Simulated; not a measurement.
# MgF2 (P4_2/mnm): V_F-V_Mg, q = +1, part 2 of 2

Aim: the structure, spin and electronic states of V_F-V_Mg in MgF2 (P4_2/mnm) with charge +1. The model is a cell of 72 host atoms with 1 F and 1 Mg taken out.

Plane-wave PAW DFT, PBEsol; relaxation and single points of a defect supercell at fixed charge in a uniform background.

So far: The structure; Geometry, PBEsol.

## Step 3: Levels and charges at this geometry

Level of this step: plane-wave PAW DFT, PBEsol; single point of a charged defect supercell on the structure relaxed with PBEsol; PAW set soft_1.

The relaxed structure is kept and the sampling changed to a 2×2×2 shifted mesh. This run also reports how far each state near the gap is spread, and the spin density at the nuclei.

The sampling is now a 2×2×2 shifted mesh.

qp1_M2.point/input.yaml reads:

```yaml
crystal:
  checkpoint: "../qp1_M2.relax.run"
  host: checkpoint
total_charge: 1
basis:
  ecutwfc: 420
  xc_grid: 2
hamiltonian:
  xc: pbesol
  pseudopotentials: { kind: paw, paw: { folder: soft_1 }, xc_functional: pbe }
kpoints:
  mp_grid: { grid: [2, 2, 2], shift: [0.5, 0.5, 0.5] }
magnetization:
  spin_polarized: true
  initial_magnetization: 2
  spin_locking: { lock_magnetization: hard }
scf:
  occupations: { method: fermi_dirac, width: 0.01 }
  max_iter: 60
output:
  forces: true
  eigenvalues: true
  charged_corrections:
    epsilon: [2.03, 2.03, 2.06]
    static_epsilon: [5.73, 5.73, 4.84]
    defect_position: [0.325866, 0.674134, 0.5]
  eigenstates: { localisation: true }
  populations: true
  efg: {}
checkpoint:
  read: "../qp1_M2.relax.run"
  write: "../qp1_M2.point.run"
  compress: false
  write_wavefunctions: false
  write_every: 100000
```

The run is started by

```console
$ dft run input.yaml --threads 8 --pin off --max-ram 15073MiB --backend cpu --events-out ev --progress --plain --runs-dir out
```

Numbers of over 12 decimals in the logs are rounded to 6 here.

The log of the run:

```text
[...]
crystal.checkpoint: the structure is that of <dir>, a `relax` run, at its step 5: its result, under pbesol at a charge of 1 e; 70 atoms read, 0 with a starting moment; crystal.structure_sha256 for this input is
[...]
Crystal: 70 atoms, lattice volume = 791.292 Å³
Basis set: ecut = 420 eV, 15483 PW (Γ), exchange–correlation on 128×128×128 points (8 copies of the dense FFT grid, shifted against one another)
Bands: 350, of which v1, the nominal top of the filled ones, is band 279 counted from 1 (278 counted from 0)
Symmetry: 1 space group operations
[...]
k-points: 4 of 8 (time reversal used)
[...]
Stability of the state it starts from, as read at its close in the collinear treatment: not read negative (Ritz values of 1 − χ₀K, real part plus size of imaginary part, from 0.99 to 1.0, by its mixing steps under no symmetry); [...]
Starting moments: Σ|m| = 2 μB on 70 of 70 sites; this step starts from the density that it was given
[...]
iter 1 solved again at ethr=9.35e-7 eV; its pass at ethr=3.10e-3 eV (dr2=5.22e-3 eV) is discarded
[...]
SCF iter  18: F=-81709.569734 eV  HF=-81709.569734 eV  |F-HF|=3.77e-9  |Δ(HF+E_count)|=   1.85e-9  Δρ=9.77e-7 (↑2.08e-7 ↓9.77e-7)  dr2=7.35e-9  dr2_m=1.80e-9  M=2.000 μB ∫|m|=2.130 μB  ethr=1.79e-11  ⟨swp⟩=2.0  Hψ=5008  notcnv=0
SCF 1 converged in 18 iterations: F = -81709.569734 eV  dr2 = 7.35e-9
[...]
SCF converged after 18 iterations
[...]
Magnetization: 2.0000 μB (280.0000 up, 278.0000 down)
Absolute magnetization: 2.1308 μB (∫|ρ↑−ρ↓|, with the PAW one-centre terms)
[...]
Per-site moments (μB) at R_I (Å): [(-0.000169979, 0.816090), (-0.000171411, 0.824297), (0.00994596, 0.818892), [... 67 left out ...]
Free energy (F): -81709.569734 eV
[...]
Internal energy: -81709.564690 eV  (E = F + TS)
E sigma→0 (E₀):  -81709.567212 eV
Entropy (-TS):   -0.005044 eV (-0.072 meV/atom)
Fermi energy:    1.746846 (↑ 5.360410, ↓ 1.746840) eV
[...]
--- Forces (eV/Å), atoms counted from 1 ---
  atom   1  Mg     0.02007938     0.00140025     0.00416506
  atom   2  Mg     0.00201548    -0.00424289     0.00009237
  [... 16 atoms left out ...]
  atom  19  Mg     0.00933154    -0.00689770    -0.00029953
  [... 6 atoms left out ...]
  atom  26  F      0.00397392    -0.00257594     0.00408011
  atom  27  F     -0.02181490     0.00287501    -0.00944363
  atom  28  F     -0.00002497     0.00300662     0.00072871
  atom  29  Mg     0.00636863    -0.00550477     0.00368794
  [... 1 atom left out ...]
  atom  31  F     -0.00256951     0.02499646     0.00317924
  atom  32  F      0.00069284    -0.00331454     0.00257316
  atom  33  F     -0.00267183    -0.00816314    -0.01266515
  [... 26 atoms left out ...]
  atom  60  Mg    -0.01315033    -0.00459688    -0.00214934
  [... 5 atoms left out ...]
  atom  66  Mg    -0.00491697     0.00551289     0.00467114
  [... 4 atoms left out ...]
  max |Σ_I F_I| component: 3.55e-5 eV/Å
--- PAW observables at the nuclei: V_zz in 10²¹ V/m², potentials from the cell's mean, atoms counted from 1 ---
  [... 36 lines on atoms farther from the defect left out ...]
  atom  19  Mg V_zz =    -0.462236   η = 0.5570   by run symmetry: allowed
            electrostatic potential = -1100.096540 V   contact ρ = 7790.535295 e/Å³   contact ρ_s (e/Å³): all electrons -0.047409, valence -0.046509
  [... 12 lines on atoms farther from the defect left out ...]
  atom  26  F  V_zz =    +9.760099   η = 0.6522   by run symmetry: allowed
[...]
atom  27  F  V_zz =    +9.834377   η = 0.6398   by run symmetry: allowed
[...]
atom  28  F  V_zz =    +9.656998   η = 0.3097   by run symmetry: allowed
[...]
atom  29  Mg V_zz =    -0.463291   η = 0.5799   by run symmetry: allowed
[...]
atom  31  F  V_zz =    +9.924118   η = 0.6372   by run symmetry: allowed
[...]
atom  32  F  V_zz =    -3.635049   η = 0.5958   by run symmetry: allowed
[...]
atom  33  F  V_zz =    +9.829015   η = 0.6494   by run symmetry: allowed
[...]
atom  60  Mg V_zz =    +2.071712   η = 0.0286   by run symmetry: allowed
[...]
atom  66  Mg V_zz =    +2.070487   η = 0.0260   by run symmetry: allowed
[...]
F Makov-Payne    = n/a  (the rows are of the electrons' constant alone; dft place-levels tells what screens the charge)
[...]
--- Band table (eV; the first three rows and the last of 8) ---
[...]
[... further k-points left out ...]
--- Löwdin populations: 70 sites ---
  site symbol       q [e]    m [muB]
     0     Mg      8.3419    -0.0006
     1     Mg      8.3412    -0.0004
  [... 16 atoms left out ...]
    18     Mg      8.3356    -0.0023
  [... 6 atoms left out ...]
    25      F      7.5858     0.2620
    26      F      7.5853     0.2623
    27      F      7.5749     0.2655
    28     Mg      8.3356    -0.0023
  [... 1 atom left out ...]
    30      F      7.5843     0.2636
    31      F      7.7514     0.0312
    32      F      7.5851     0.2629
  [... 26 atoms left out ...]
    59     Mg      8.3236    -0.0004
  [... 5 atoms left out ...]
    65     Mg      8.3236    -0.0004
  [... 4 atoms left out ...]
  spilling = 0.004102 (of n_electrons = 558.000000)
```

It took 2.1 min on 8 threads of Arm Neoverse V2, shared host; peak memory 8.7 GiB; 15 min of CPU time.

Under PBEsol at a 2×2×2 shifted mesh the largest force component on this structure is 0.02 eV/Å.

From eigenstates.tsv, first k-point; energies on the run's zero. The participation number counts the atoms that a state is spread over, of 70; bands count from 0.

| spin | band | energy (eV) | occupation | participation | largest share on | share |
| --- | --- | --- | --- | --- | --- | --- |
| down | 272 | 1.560 | 1.00 | 20.7 | F27 | 0.10 |
| down | 273 | 1.586 | 1.00 | 14.2 | F26 | 0.13 |
| down | 274 | 1.591 | 1.00 | 14.5 | F28 | 0.17 |
| down | 275 | 1.624 | 1.00 | 13.0 | F27 | 0.14 |
| down | 276 | 1.657 | 1.00 | 15.7 | F27 | 0.12 |
| down | 277 | 1.728 | 0.87 | 12.9 | F28 | 0.14 |
| down | 278 | 1.770 | 0.09 | 8.4 | F31 | 0.18 |
| down | 279 | 1.838 | 0.00 | 10.8 | F28 | 0.23 |
| down | 280 | 9.081 | 0.00 | 31.3 | Mg60 | 0.09 |
| down | 281 | 9.986 | 0.00 | 37.6 | Mg60 | 0.08 |
| down | 282 | 10.611 | 0.00 | 56.5 | F44 | 0.03 |
| up | 274 | 1.402 | 1.00 | 26.0 | F50 | 0.07 |
| up | 275 | 1.425 | 1.00 | 26.6 | F4 | 0.07 |
| up | 276 | 1.437 | 1.00 | 25.7 | F12 | 0.09 |
| up | 277 | 1.465 | 1.00 | 28.1 | F16 | 0.08 |
| up | 278 | 1.516 | 1.00 | 23.0 | F68 | 0.10 |
| up | 279 | 1.647 | 1.00 | 39.8 | F50 | 0.04 |
| up | 280 | 9.070 | 0.00 | 31.5 | Mg60 | 0.09 |
| up | 281 | 9.973 | 0.00 | 37.6 | Mg60 | 0.08 |
| up | 282 | 10.596 | 0.00 | 56.4 | F44 | 0.03 |
| up | 283 | 10.647 | 0.00 | 57.2 | F56 | 0.03 |
| up | 284 | 11.171 | 0.00 | 48.3 | F6 | 0.03 |

Löwdin populations of the atoms near the centre, and their excess over far atoms of the same element, which can also hold differences between inequivalent host sites (the log counts sites from 0):

| atom | distance from the centre (Å) | electrons | excess |
| --- | --- | --- | --- |
| F31 | 2.32 | 7.584 | -0.182 |
| F27 | 2.32 | 7.585 | -0.181 |
| F33 | 2.33 | 7.585 | -0.181 |
| F26 | 2.34 | 7.586 | -0.181 |
| Mg66 | 2.93 | 8.324 | -0.018 |
| Mg60 | 2.94 | 8.324 | -0.018 |
| F28 | 2.99 | 7.575 | -0.192 |
| Mg29 | 3.20 | 8.336 | -0.006 |

The largest moments in the atoms' spheres: F28 0.24, F31 0.24, F33 0.24, F27 0.24, F26 0.24, F18 0.07 μB.

Contact couplings A = (2/3) μ0 ge μB gN μN ρs / (2S h), for each element's most abundant magnetic isotope:

| atom | isotope | distance from the centre (Å) | contact spin density (e/Å³) | A (MHz) |
| --- | --- | --- | --- | --- |
| F26 | 19F | 2.34 | 0.0567 | 17.7 |
| F33 | 19F | 2.33 | 0.0566 | 17.7 |
| F27 | 19F | 2.32 | 0.0559 | 17.4 |
| F31 | 19F | 2.32 | 0.0555 | 17.3 |
| F28 | 19F | 2.99 | 0.0409 | 12.7 |
| F18 | 19F | 4.50 | 0.0250 | 7.8 |
| F70 | 19F | 4.50 | 0.0247 | 7.7 |
| F58 | 19F | 4.51 | 0.0244 | 7.6 |
| F6 | 19F | 4.51 | 0.0238 | 7.4 |
| F39 | 19F | 7.05 | 0.00483 | 1.5 |

From the caveats of place-levels on the PBEsol run of this state at a 2×2×2 shifted mesh, each cut to its opening words:

- charge +1 (2 μB): it parts from the run at its places by a charge that spreads by about 3.7 Å along one vector (1.6 Å or more is wide), by its potential at epsilon [2.03, 2.03, [...]
- charge +1 (2 μB): a band-filling correction moves a carrier to the host's band edge, which changes its energy by -0.071 eV
- charge +1 (2 μB): its displacements don't fall off away from the defect: farther atoms stand 0.039 Å off the host's places

## Step 4: Outcome

```
charge                                                                 : +1
total moment                                                           : 2.00 μB, locked in the input
energy gained in the first finished relaxation of this state as set up : 1.55 eV, from the randomly displaced start
largest displacement from the ideal sites                              : 0.21 Å
atoms nearest to the centre                                            : F 2.32, F 2.32, F 2.33, F 2.34, Mg 2.93, Mg 2.94, F 2.99 Å
states at the filling edge                                             : filled in part
largest moment in an atom's sphere                                     : 0.24 μB on F28; 4 others come within a tenth of that
```

What this shows: At charge +1 the cell relaxes by 1.55 eV from its start (a figure that depends in part on that start) in its first finished relaxation; after the last one (PBEsol) atoms stand up to 0.21 Å from the ideal sites. place-levels (PBEsol) holds charge +1 at 2 μB (lowest) and 0 μB (0.10 eV over the lowest), and puts (+1/0) at 0.00 eV (with band filling) above the valence top, with a gap of 6.89 eV. The energy fell by 1.548 eV from the randomly displaced start; against the sites as typed, F31 ends farthest off, by 0.21 Å, once the mean shift is taken out. Against a neutral run at the same places, place-levels reads the difference in charge as wide (3.70 Å where it is widest against the cell, wide from 1.59 Å); the carrier so read can be that of either run. Under PBEsol at a 2×2×2 shifted mesh, some levels at the filling edge are filled in part, under a smearing of 0.01 eV. Under PBEsol at a 2×2×2 shifted mesh, the place-levels run that reads this state adds a band-filling term of -0.07 eV, which it does where it finds carriers beyond a band edge of the host. Under PBEsol the spin or a carrier reads as spread out; as far as it is, those hyperfine couplings shrink as the cell grows and aren't those of a centre alone. Keep in mind: PBEsol makes the gap too small and tends to spread out bound carriers.

[Logs are printed without paths, hosts, clocks, repeated set-up lines and the standing remarks that a program may print on its own settings, such as how far it seeks lower states.]

[Hosts, paths, dates, database ids (printed as entryN), source tags and the programs' standing remarks are cut or masked in the printed files.]

[A defect's name tells the site on which it was built; relaxed atoms can leave that site.]

[For some hosts the program warned that the k-mesh of the response run may be too coarse for force constants and the static dielectric constant; such warnings are not shown here.]
